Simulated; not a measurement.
# CsBr (Pm-3m): phonons at finite temperature

How do the phonons of CsBr change with temperature at fixed cell?

Calculated with an electronic-structure code; DFT LDA, scalar-relativistic, plane waves, PAW.

The database entry behind the starting cell differs from later determinations by our own check (0.1 to 0.3 % short, probably kX units), so it need not match the best structure at ambient conditions.

### Step 1. The starting structure

Symmetry: Pm-3m, No. 221, cubic system. Conventional cell: a = 4.286 Å, b = 4.286 Å, c = 4.286 Å, α = 90.00°, β = 90.00°, γ = 90.00°. Cs has 8 Br at 3.71 Å nearest. Br has 8 Cs at 3.71 Å nearest. Farther neighbours and most contacts between anions are not listed.

Structure file:

```cif
data_structure
_symmetry_space_group_name_H-M 'Pm-3m'
_symmetry_Int_Tables_number 221
_cell_length_a 4.2860
_cell_length_b 4.2860
_cell_length_c 4.2860
_cell_angle_alpha 90.000
_cell_angle_beta 90.000
_cell_angle_gamma 90.000
_cell_volume 78.73
loop_
_atom_site_label
_atom_site_type_symbol
_atom_site_symmetry_multiplicity
_atom_site_Wyckoff_symbol
_atom_site_fract_x
_atom_site_fract_y
_atom_site_fract_z
_atom_site_occupancy
Cs1 Cs 1 a 0.00000 0.00000 0.00000 1
Br1 Br 1 b 0.50000 0.50000 0.50000 1
```

### Step 2. A first coarse run

A cheap single point shows whether the cell is a metal or an insulator and how far it is from rest; that sets the k-mesh and the occupations of what follows.

input.yaml reads:

```yaml
crystal:
  lattice:
    - [4.286, 0.0, 0.0]
    - [0.0, 4.286, 0.0]
    - [0.0, 0.0, 4.286]
  atoms:
    - { symbol: Cs, position: [0.0, 0.0, 0.0] }
    - { symbol: Br, position: [0.5, 0.5, 0.5] }
kpoints:
  mp_grid: { grid: [4, 4, 4] }
hamiltonian:
  xc: lda
scf:
  occupations: { method: gaussian, width: 0.1 }
output:
  forces: true
  stress: true
  eigenvalues: true
```

On the command line:

```sh
$ dft run input.yaml --threads 18 --pin off --max-ram 92160MiB --backend cuda --events-out ev --progress --plain --runs-dir out --max-vram 78GiB
```

Numbers of over 12 decimals in the logs are rounded to 6 here.

Log:

```text
Engine: dft, aarch64-unknown-linux-gnu
Pseudopotentials: kind: paw
Pseudopotential: Cs, paw, valence charge 9, recommended cutoff 420 eV (normal), Cs.paw
Pseudopotential: Br, paw, valence charge 7, recommended cutoff 420 eV (normal), Br.paw
Functional definition: SPW92
  exchange = slater_x
  correlation = pw_c
device memory: the entry about to start is reckoned to put 4.1 GiB on a device that reports 175.0 GiB free (of which the cap on the GPU budget leaves the run 78.0 GiB)
GPU FFT provider: cuFFT
GPU libraries: cuBLAS 13.8.1, cuFFT 12.4.0, cuSOLVER 12.3.2
GPU matrix products: emulated (plane waves: as basis.precision tells), large ones in fixed point in workspaces of 1.00 GiB
Crystal: 2 atoms, lattice volume = 78.733 Å³
Basis set: ecut = 420 eV, 1551 PW (Γ)
Bands: 12, of which v1, the nominal top of the filled ones, is band 8 counted from 1 (7 counted from 0)
Symmetry: 48 space group operations
Space group: Pm-3m (ITA 221), of the structure as read, at distance tolerance 4.3e-5 Å
k-points: 10 of 64
Non-local potential: Cs, projectors of the file, l = 0: 3, l = 1: 2, l = 2: 2, l = 3: 2
Non-local potential: Br, projectors of the file, l = 0: 2, l = 1: 2, l = 2: 2
PAW form: soft (Blöchl's): semilocal exchange-correlation on the pseudo side does not see the compensation charge
PAW frozen core: Cs, regenerated for the run's functional, and the local potential with it (the file was generated under x = pbe(κ = 0.804, μ = 0.219515), c = pbe(β = 0.066725))
PAW frozen core: Br, regenerated for the run's functional, and the local potential with it (the file was generated under x = pbe(κ = 0.804, μ = 0.219515), c = pbe(β = 0.066725))
PAW one-centre angular grid: Cs, 194 points (default); XC on 64 Gauss nodes
PAW one-centre angular grid: Br, 110 points (default); XC on 64 Gauss nodes
Initial density: superposition of atomic densities (neutral atoms: chi_scale 0, normalization atom), corrected by the library's trained network
Initial wavefunctions: pseudopotential atomic-orbital guess
GPU buffer pool allocated for 27000 grid points (all kernels)
GPU transforms: local potential and band sums: pruned to the plane-wave sphere, on 30×30×30
Functional: x = slater, c = lda
SCF iter   1: F=—  HF=-8202.338388 eV  |F-HF|=—  |Δ(HF+E_count)|=         —  Δρ=3.73e-3  dr2=8.19e-3  ethr=1.77e-3  ⟨swp⟩=7.0  Hψ=800  notcnv=0
preconditioner: auto → Resta (q_TF=auto, 2.092 Å⁻¹)  ε∞=2.8  [insulator: Δε(μ)=4.088 eV  Ē_g=11.523 eV  σ=0.100 eV  W_gap=1.00  n_scr=18 (ndim 8)  ℏωp=15.7 eV  f_vac=0.000  D(μ)=0.00/eV (n_scr^D=0)  ε∞_Penn≈2.8]
SCF iter   2: F=—  HF=-8202.336878 eV  |F-HF|=—  |Δ(HF+E_count)|=   1.51e-3  Δρ=2.10e-3  dr2=2.75e-3  ethr=5.12e-5  ⟨swp⟩=2.2  Hψ=246  notcnv=0
SCF iter   3: F=—  HF=-8202.336475 eV  |F-HF|=—  |Δ(HF+E_count)|=   4.02e-4  Δρ=2.07e-4  dr2=3.29e-5  ethr=1.72e-5  ⟨swp⟩=2.1  Hψ=155  notcnv=0
SCF iter   4: F=—  HF=-8202.336489 eV  |F-HF|=—  |Δ(HF+E_count)|=   1.37e-5  Δρ=5.64e-5  dr2=4.69e-6  ethr=2.05e-7  ⟨swp⟩=2.0  Hψ=191  notcnv=0
SCF iter   5: F=—  HF=-8202.336489 eV  |F-HF|=—  |Δ(HF+E_count)|=   4.68e-7  Δρ=1.56e-5  dr2=2.06e-7  ethr=2.93e-8  ⟨swp⟩=2.2  Hψ=175  notcnv=0
SCF iter   6: F=-8202.336489 eV  HF=-8202.336489 eV  |F-HF|=4.87e-10  |Δ(HF+E_count)|=   1.30e-7  Δρ=1.76e-6  dr2=2.82e-9  ethr=6.25e-10  ⟨swp⟩=6.7  Hψ=665  notcnv=0
SCF 1 converged in 6 iterations: F = -8202.336489 eV  dr2 = 2.82e-9
  greatest PAW one-centre occupation: 0.928 electrons in one spin orbital (limit 2), on the Cs atom at site 0 (counted from 0), in its partial waves of l = 0
SCF converged after 6 iterations
Free energy (F): -8202.336489 eV
Harris-Foulkes:  -8202.336489 eV  (|F-HF|=4.87e-10)
Internal energy: -8202.336489 eV  (E = F + TS)
E sigma→0 (E₀):  -8202.336489 eV
Fermi energy:    4.871898 eV
--- Per-component energies (eV) ---
  E_band       = -61.713570
  E_kinetic    = 276.938482
  E_local      = -417.316430  (includes V_loc(G=0)·N_el)
  E_nonlocal   = 104.215578
  E_hartree    = 121.208555
  E_xc         = -434.952461
  E_vxc        = -232.673840  (∫ρ·V_xc dr)
  E_paw        = -7063.559762  (= ΣΔE_a)
  E_vpaw       = -35.293597  (= ΣTr[D̂ρ^β])
  E_aug_tail   = -0.000001  (compensation charges beyond the density's cutoff)
  E_ewald      = -789.347517
  E_core_change = 0.477068  (= ΣΔE_core)
  E_smearing   = -0.000000  (= −TS)
  E_closure    = 0.000000  (closes the sum)
  Σ components = -8202.336489   (vs F -8202.336489, Δ=0.00e0)
--- Forces (eV/Å), atoms counted from 1 ---
  atom   1  Cs     0.00000000     0.00000000     0.00000000
  atom   2  Br     0.00000000     0.00000000     0.00000000
  max |Σ_I F_I| component: 6.57e-31 eV/Å
--- Stress (GPa, compression-positive) ---
       -1.668039      -0.000000       0.000000
       -0.000000      -1.668039       0.000000
        0.000000       0.000000      -1.668039
  P = ⅓ Tr σ = -1.6680 GPa (-16.680 kbar)
--- Band table (eV; the first three rows and the last of 10) ---
  k-point 0: bands = [... 4 lower, -3.4972, 2.8043, 2.8043, 2.8043, 6.9366, 7.4959, 7.4959, 11.8828]
  k-point 1: bands = [... 4 lower, -3.4415, 2.0020, 2.6976, 2.6976, 7.8837, 8.2876, 8.7655, 11.5860]
  k-point 2: bands = [... 4 lower, -3.3838, 1.4099, 2.5856, 2.5856, 8.5234, 9.8734, 10.2765, 10.7195]
  k-point 9: bands = [... 4 lower, -3.9234, 1.5801, 1.5801, 1.5801, 11.0010, 11.0010, 11.0010, 11.6941]
```

The job ended after 0.9 s (1 × NVIDIA GB200 with 18 threads of Arm Neoverse V2, shared host; peak memory 0.92 GiB).

The column dr2 measures how far the density is from self-consistency, as an energy; F and HF (Harris–Foulkes) agree once it is small.

A gap read on the k-mesh alone can miss the band edges.

Numbers from this step:

| Quantity | Value |
| --- | --- |
| pressure | -1.668 GPa |
| gap on the k-mesh | 4.132 eV |
| volume per atom | 39.37 Å³/atom |

The start is under -1.7 GPa at this level and looks like an insulator or semiconductor on this mesh.

### Step 3. Relaxation

The vibrations must be taken about the equilibrium of this functional, not about the starting cell, so the structure is relaxed.

input.yaml, the sections that differ from step 2:

```yaml
kpoints:
  mp_grid: { grid: [6, 6, 6] }
scf:
  occupations: { method: gaussian, width: 0.02 }
relax:
  adjacent_minimum: "off"
  f_tol: 0.005
  max_steps: 80
  cell: { stress_tol: 0.05 }
# crystal, hamiltonian, output: as in step 2
```

Log:

```text
[...]
Crystal: 2 atoms, lattice volume = 78.733 Å³
Basis set: ecut = 420 eV, 1551 PW (Γ)
Bands: 12, of which v1, the nominal top of the filled ones, is band 8 counted from 1 (7 counted from 0)
Symmetry: 48 space group operations
[...]
k-points: 20 of 216
[...]
SCF iter   1: F=—  HF=-8202.339729 eV  |F-HF|=—  |Δ(HF+E_count)|=         —  Δρ=3.72e-3  dr2=8.02e-3  ethr=1.77e-3  ⟨swp⟩=6.7  Hψ=1706  notcnv=0
[...]
SCF iter   2: F=—  HF=-8202.338359 eV  |F-HF|=—  |Δ(HF+E_count)|=   1.37e-3  Δρ=2.12e-3  dr2=2.97e-3  ethr=5.01e-5  ⟨swp⟩=2.4  Hψ=571  notcnv=0
[...]
SCF iter   6: F=-8202.337926 eV  HF=-8202.337926 eV  |F-HF|=8.37e-10  |Δ(HF+E_count)|=   2.10e-7  Δρ=1.63e-6  dr2=1.66e-9  ethr=6.25e-10  ⟨swp⟩=6.3  Hψ=1453  notcnv=0
SCF 1 converged in 6 iterations: F = -8202.337926 eV  dr2 = 1.66e-9
[...]
relax step   1: F+E_penalty+E_count = -8202.33792641 eV  Δ(F+E_penalty+E_count) = +0.000e0 eV  max|allowed force component| = 3.447e-24 eV/Å  Δτ_max = 0.0000 Å  P = -1.677 GPa  Ω = 78.733 Å³  (6 SCF iters, dr2 threshold 1.00e-7 eV, accepted)
[...]
Crystal: 2 atoms, lattice volume = 75.284 Å³
Basis set: ecut = 420 eV, 1419 PW (Γ)
[...]
iter 1 solved again at ethr=6.20e-6 eV; its pass at ethr=3.10e-3 eV (dr2=9.93e-4 eV) is discarded
[...]
SCF iter   2: F=—  HF=-8202.368208 eV  |F-HF|=—  |Δ(HF+E_count)|=   3.90e-4  Δρ=3.52e-4  dr2=2.15e-4  ethr=6.20e-6  ⟨swp⟩=2.1  Hψ=285  notcnv=0
[...]
SCF iter   5: F=-8202.368131 eV  HF=-8202.368131 eV  |F-HF|=4.07e-10  |Δ(HF+E_count)|=   7.50e-8  Δρ=2.30e-6  dr2=5.58e-9  ethr=8.06e-10  ⟨swp⟩=2.5  Hψ=847  notcnv=0
SCF 2 converged in 5 iterations: F = -8202.368131 eV  dr2 = 5.58e-9
relax step   2: F+E_penalty+E_count = -8202.36813083 eV  Δ(F+E_penalty+E_count) = -3.020e-2 eV  max|allowed force component| = 2.100e-25 eV/Å  Δτ_max = 0.0000 Å  P = -1.076 GPa  Ω = 75.284 Å³  energy of the carried Pulay correction = +2.390e-4 eV  (5 SCF iters, dr2 threshold 2.00e-7 eV, accepted)
[...]
Crystal: 2 atoms, lattice volume = 69.812 Å³
[...]
SCF iter   5: F=-8202.382852 eV  HF=-8202.382852 eV  |F-HF|=1.12e-8  |Δ(HF+E_count)|=   8.22e-7  Δρ=9.05e-6  dr2=4.79e-8  ethr=1.25e-9  ⟨swp⟩=5.0  Hψ=1464  notcnv=0
SCF 3 converged in 5 iterations: F = -8202.382852 eV  dr2 = 4.79e-8
relax step   3: F+E_penalty+E_count = -8202.38285221 eV  Δ(F+E_penalty+E_count) = -1.472e-2 eV  max|allowed force component| = 5.859e-25 eV/Å  Δτ_max = 0.0000 Å  P = +0.352 GPa  Ω = 69.812 Å³  energy of the carried Pulay correction = +6.412e-4 eV  (5 SCF iters, dr2 threshold 2.00e-7 eV, accepted)
[...]
relax step   4: F+E_penalty+E_count = -8202.38398340 eV  Δ(F+E_penalty+E_count) = -1.131e-3 eV  max|allowed force component| = 1.793e-25 eV/Å  Δτ_max = 0.0000 Å  P = +0.008 GPa  Ω = 70.908 Å³  energy of the carried Pulay correction = +5.583e-4 eV  (4 SCF iters, dr2 threshold 2.00e-7 eV, accepted)
[...]
SCF iter   1: F=—  HF=-8202.383364 eV  |F-HF|=—  |Δ(HF+E_count)|=         —  Δρ=6.94e-5  dr2=4.91e-7  ethr=1.15e-6  ⟨swp⟩=3.0  Hψ=2400  notcnv=0
eigensolver tolerance schedule: the retry pair's looser diagonalisation over-reported the residual by 373.79 of it (diagonalisation noise at 0.16 of the residual, at the tolerance the schedule requests for it); recorded, not acted on — ethr = c·dr2/N_el stays at c = 1.0e-1
[...]
SCF iter   2: F=—  HF=-8202.383395 eV  |F-HF|=—  |Δ(HF+E_count)|=   3.07e-5  Δρ=3.56e-5  dr2=1.27e-7  ethr=3.07e-9  ⟨swp⟩=3.2  Hψ=481  notcnv=0
[...]
SCF iter   6: F=-8202.383395 eV  HF=-8202.383395 eV  |F-HF|=1.09e-11  |Δ(HF+E_count)|=  3.64e-11  Δρ=9.57e-8  dr2=9.03e-12  ethr=1.00e-12  ⟨swp⟩=6.0  Hψ=1086  notcnv=0
SCF 5 converged in 6 iterations: F = -8202.383395 eV  dr2 = 9.03e-12
relax step   5: F+E_penalty+E_count = -8202.38339512 eV  Δ(F+E_penalty+E_count) = +5.883e-4 eV  max|allowed force component| = 3.366e-28 eV/Å  Δτ_max = 0.0000 Å  P = +0.010 GPa  Ω = 70.908 Å³  stress off target by 9.65e-3 GPa  SCF on the basis re-selected at this cell (its energy is not comparable with the rows above)  (6 SCF iters)
basis re-selected at this cell: Δ(F+E_penalty+E_count) = +5.883e-4 eV, ΔP = +0.001 GPa vs the last step (what re-selecting the basis moved, of the pressure what is left beyond the Pulay correction that the steps carried, after the strain that the cell walked since its last selection, with what the two solves' SCF thresholds leave and, on support functions, any second-order correction that the steps lacked; it is no m [...]
SCF converged after 6 iterations
Free energy (F): -8202.383395 eV
[...]
Internal energy: -8202.383395 eV  (E = F + TS)
E sigma→0 (E₀):  -8202.383395 eV
Fermi energy:    6.040454 eV
[...]
--- Stress (GPa, compression-positive) ---
        0.009646       0.000000       0.000000
        0.000000       0.009646      -0.000000
        0.000000      -0.000000       0.009646
  P = ⅓ Tr σ = 0.0096 GPa (0.096 kbar)
--- Band table (eV; the first three rows and the last of 20) ---
  k-point 0: bands = [... 4 lower, -2.3957, 3.7767, 3.7767, 3.7767, 8.3042, 8.3042, 8.3298, 13.1566]
  k-point 1: bands = [... 4 lower, -2.3551, 3.2495, 3.6975, 3.6975, 8.4997, 9.0165, 9.1036, 12.9521]
  k-point 2: bands = [... 4 lower, -2.2707, 2.4491, 3.5326, 3.5326, 9.0302, 10.5353, 10.7344, 12.4696]
  k-point 19: bands = [... 4 lower, -2.9384, 2.2412, 2.2412, 2.2412, 12.4745, 12.4745, 12.4745, 13.1984]
--- Relaxed structure (4 steps of the walk, 4 accepted, 1 SCFs on fresh bases) ---
  F+E_penalty+E_count = -8202.38339512 eV   max|allowed force component| = 3.366e-28 eV/Å   (the final SCF, on the basis selected at the relaxed cell)
  cell:  # Å, volume = 70.9075 Å³
    - [4.139020, 0, 0]
    - [0, 4.139020, 0.0]
    - [0, 0.0, 4.139020]
  atoms:
    - { symbol: Cs, position: [0, 0, 0] }
    - { symbol: Br, position: [0.5, 0.5, 0.5] }
```

Elapsed: 2.6 s, on 1 × NVIDIA GB200 with 18 threads; peak memory 1 GiB.

The steps of the relaxation:

| step | energy less that of the first step (eV) | largest force component (eV/Å) | pressure (GPa) | volume (Å³) |
| --- | --- | --- | --- | --- |
| 1 | 0.0000 | 0.0000 | -1.68 | 78.73 |
| 2 | -0.0302 | 0.0000 | -1.08 | 75.28 |
| 3 | -0.0449 | 0.0000 | 0.35 | 69.81 |
| 4 | -0.0461 | 0.0000 | 0.01 | 70.91 |
| 5* | -0.0455 | 0.0000 | 0.01 | 70.91 |

Relaxation steps marked * repeat the geometry before them on a plane-wave basis chosen anew for their cell, so energy and pressure can jump there.

Forces are held to the 48 operations that the run works with; a distortion that breaks them can't arise in this run.

| conventional cell, symmetrised | before | after | change |
| --- | --- | --- | --- |
| a (Å) | 4.286 | 4.139 | -3.4 % |
| b (Å) | 4.286 | 4.139 | -3.4 % |
| c (Å) | 4.286 | 4.139 | -3.4 % |
| volume (Å³/atom) | 39.37 | 35.45 | -9.9 % |

Final coordinates:

```
Cs Br
1.0
     4.13902    0.00000    0.00000
     0.00000    4.13902    0.00000
     0.00000    0.00000    4.13902
Cs Br
1 1
Cartesian
  0.0000 0.0000 0.0000
  2.0695 2.0695 2.0695
```

This step gave:

```yaml
pressure: 0.009646 GPa
gap_on_the_k_mesh: 4.528 eV
volume_per_atom: 35.45 Å³/atom
```

The relaxation ends with a pressure of 0.01 GPa.

### Step 4. A second relaxation

The relaxation is run once more from where the first one ended, as the script does after a large change of volume or of the gap, with mesh and occupations reviewed.

Edit input.yaml of step 3 so:

```diff
@@ -2,5 +2,5 @@
   lattice:
-    - [4.286, 0.0, 0.0]
-    - [0.0, 4.286, 0.0]
-    - [0.0, 0.0, 4.286]
+    - [4.1390196403, 0.0, 0.0]
+    - [0.0, 4.1390196403, 0.0]
+    - [0.0, 0.0, 4.1390196403]
   atoms:
```

Log:

```text
[...]
GPU FFT provider: cuFFT
GPU libraries: cuBLAS 13.8.1, cuFFT 12.4.0, cuSOLVER 12.3.2
[...]
Crystal: 2 atoms, lattice volume = 70.908 Å³
Basis set: ecut = 420 eV, 1357 PW (Γ)
Bands: 12, of which v1, the nominal top of the filled ones, is band 8 counted from 1 (7 counted from 0)
Symmetry: 48 space group operations
[...]
k-points: 20 of 216
[...]
k-point 19: bands = [... 4 lower, -2.9384, 2.2412, 2.2412, 2.2412, 12.4745, 12.4745, 12.4745, 13.1984]
--- Relaxed structure (1 steps of the walk, 1 accepted, 1 SCFs on fresh bases) ---
[...]
cell:  # Å, volume = 70.9075 Å³
    - [4.1390196403, 0.0, 0.0]
    - [0.0, 4.1390196403, 0.0]
    - [0.0, 0.0, 4.1390196403]
  atoms:
    - { symbol: Cs, position: [0.0, 0.0, 0.0] }
    - { symbol: Br, position: [0.5, 0.5, 0.5] }
[key lines of the parts left out:]
SCF converged after 5 iterations
Free energy (F): -8202.383395 eV
Fermi energy:    6.040454 eV
P = ⅓ Tr σ = 0.0096 GPa (0.096 kbar)
```

It took 1.5 s on 1 × NVIDIA GB200 with 18 threads; peak memory 0.98 GiB; 2.6 s of CPU time.

Little changed from the start: no atom moved by 0.005 Å and no cell edge by 0.1 %.

Numbers from this step:

```yaml
pressure: 0.009644 GPa
```

### Step 5. Relaxing to small residual forces and stress

The thresholds are tightened for a last relaxation ahead of the phonons, and where mesh or smearing change with them the cell follows.

input.yaml, the sections that differ from step 4:

```yaml
scf:
  occupations: { method: fixed }
relax:
  adjacent_minimum: "off"
  f_tol: 0.001
  max_steps: 60
  cell: { stress_tol: 0.01 }
# crystal, kpoints, hamiltonian, output: as in step 4
```

Log:

```text
[...]
GPU FFT provider: cuFFT
GPU libraries: cuBLAS 13.8.1, cuFFT 12.4.0, cuSOLVER 12.3.2
[...]
Crystal: 2 atoms, lattice volume = 70.908 Å³
Basis set: ecut = 420 eV, 1357 PW (Γ)
Bands: 12, of which v1, the nominal top of the filled ones, is band 8 counted from 1 (7 counted from 0)
Symmetry: 48 space group operations
[...]
k-points: 20 of 216
[...]
k-point 19: bands = [... 4 lower, -2.9384, 2.2412, 2.2412, 2.2412, 12.4745, 12.4745, 12.4745, 13.1984]
--- Relaxed structure (1 steps of the walk, 1 accepted, 1 SCFs on fresh bases) ---
[...]
cell:  # Å, volume = 70.9075 Å³
    - [4.1390196403, 0.0, 0.0]
    - [0.0, 4.1390196403, 0.0]
    - [0.0, 0.0, 4.1390196403]
  atoms:
    - { symbol: Cs, position: [0.0, 0.0, 0.0] }
    - { symbol: Br, position: [0.5, 0.5, 0.5] }
[key lines of the parts left out:]
SCF converged after 6 iterations
Free energy (F): -8202.383395 eV
Fermi energy:    3.776670 eV
P = ⅓ Tr σ = 0.0096 GPa (0.096 kbar)
```

It took 1.4 s on 1 × NVIDIA GB200 with 18 threads; peak memory 0.98 GiB.

Little changed from the start: no atom moved by 0.005 Å and no cell edge by 0.1 %.

This step gave:

| Property | Result |
| --- | --- |
| pressure | 0.009643 GPa |

The residual pressure is 0.0096 GPa, small enough for phonons.

(Continued in part 2 of 2.)

[Logs are printed without paths, hosts, clocks, repeated set-up lines and the standing remarks that a program may print on its own settings, such as how far it seeks lower states.]

[Hosts, paths, dates, database ids (printed as entryN), source tags and the programs' standing remarks are cut or masked in the printed files.]

[A step with changed settings may run another functional than the one named; its input shows which.]
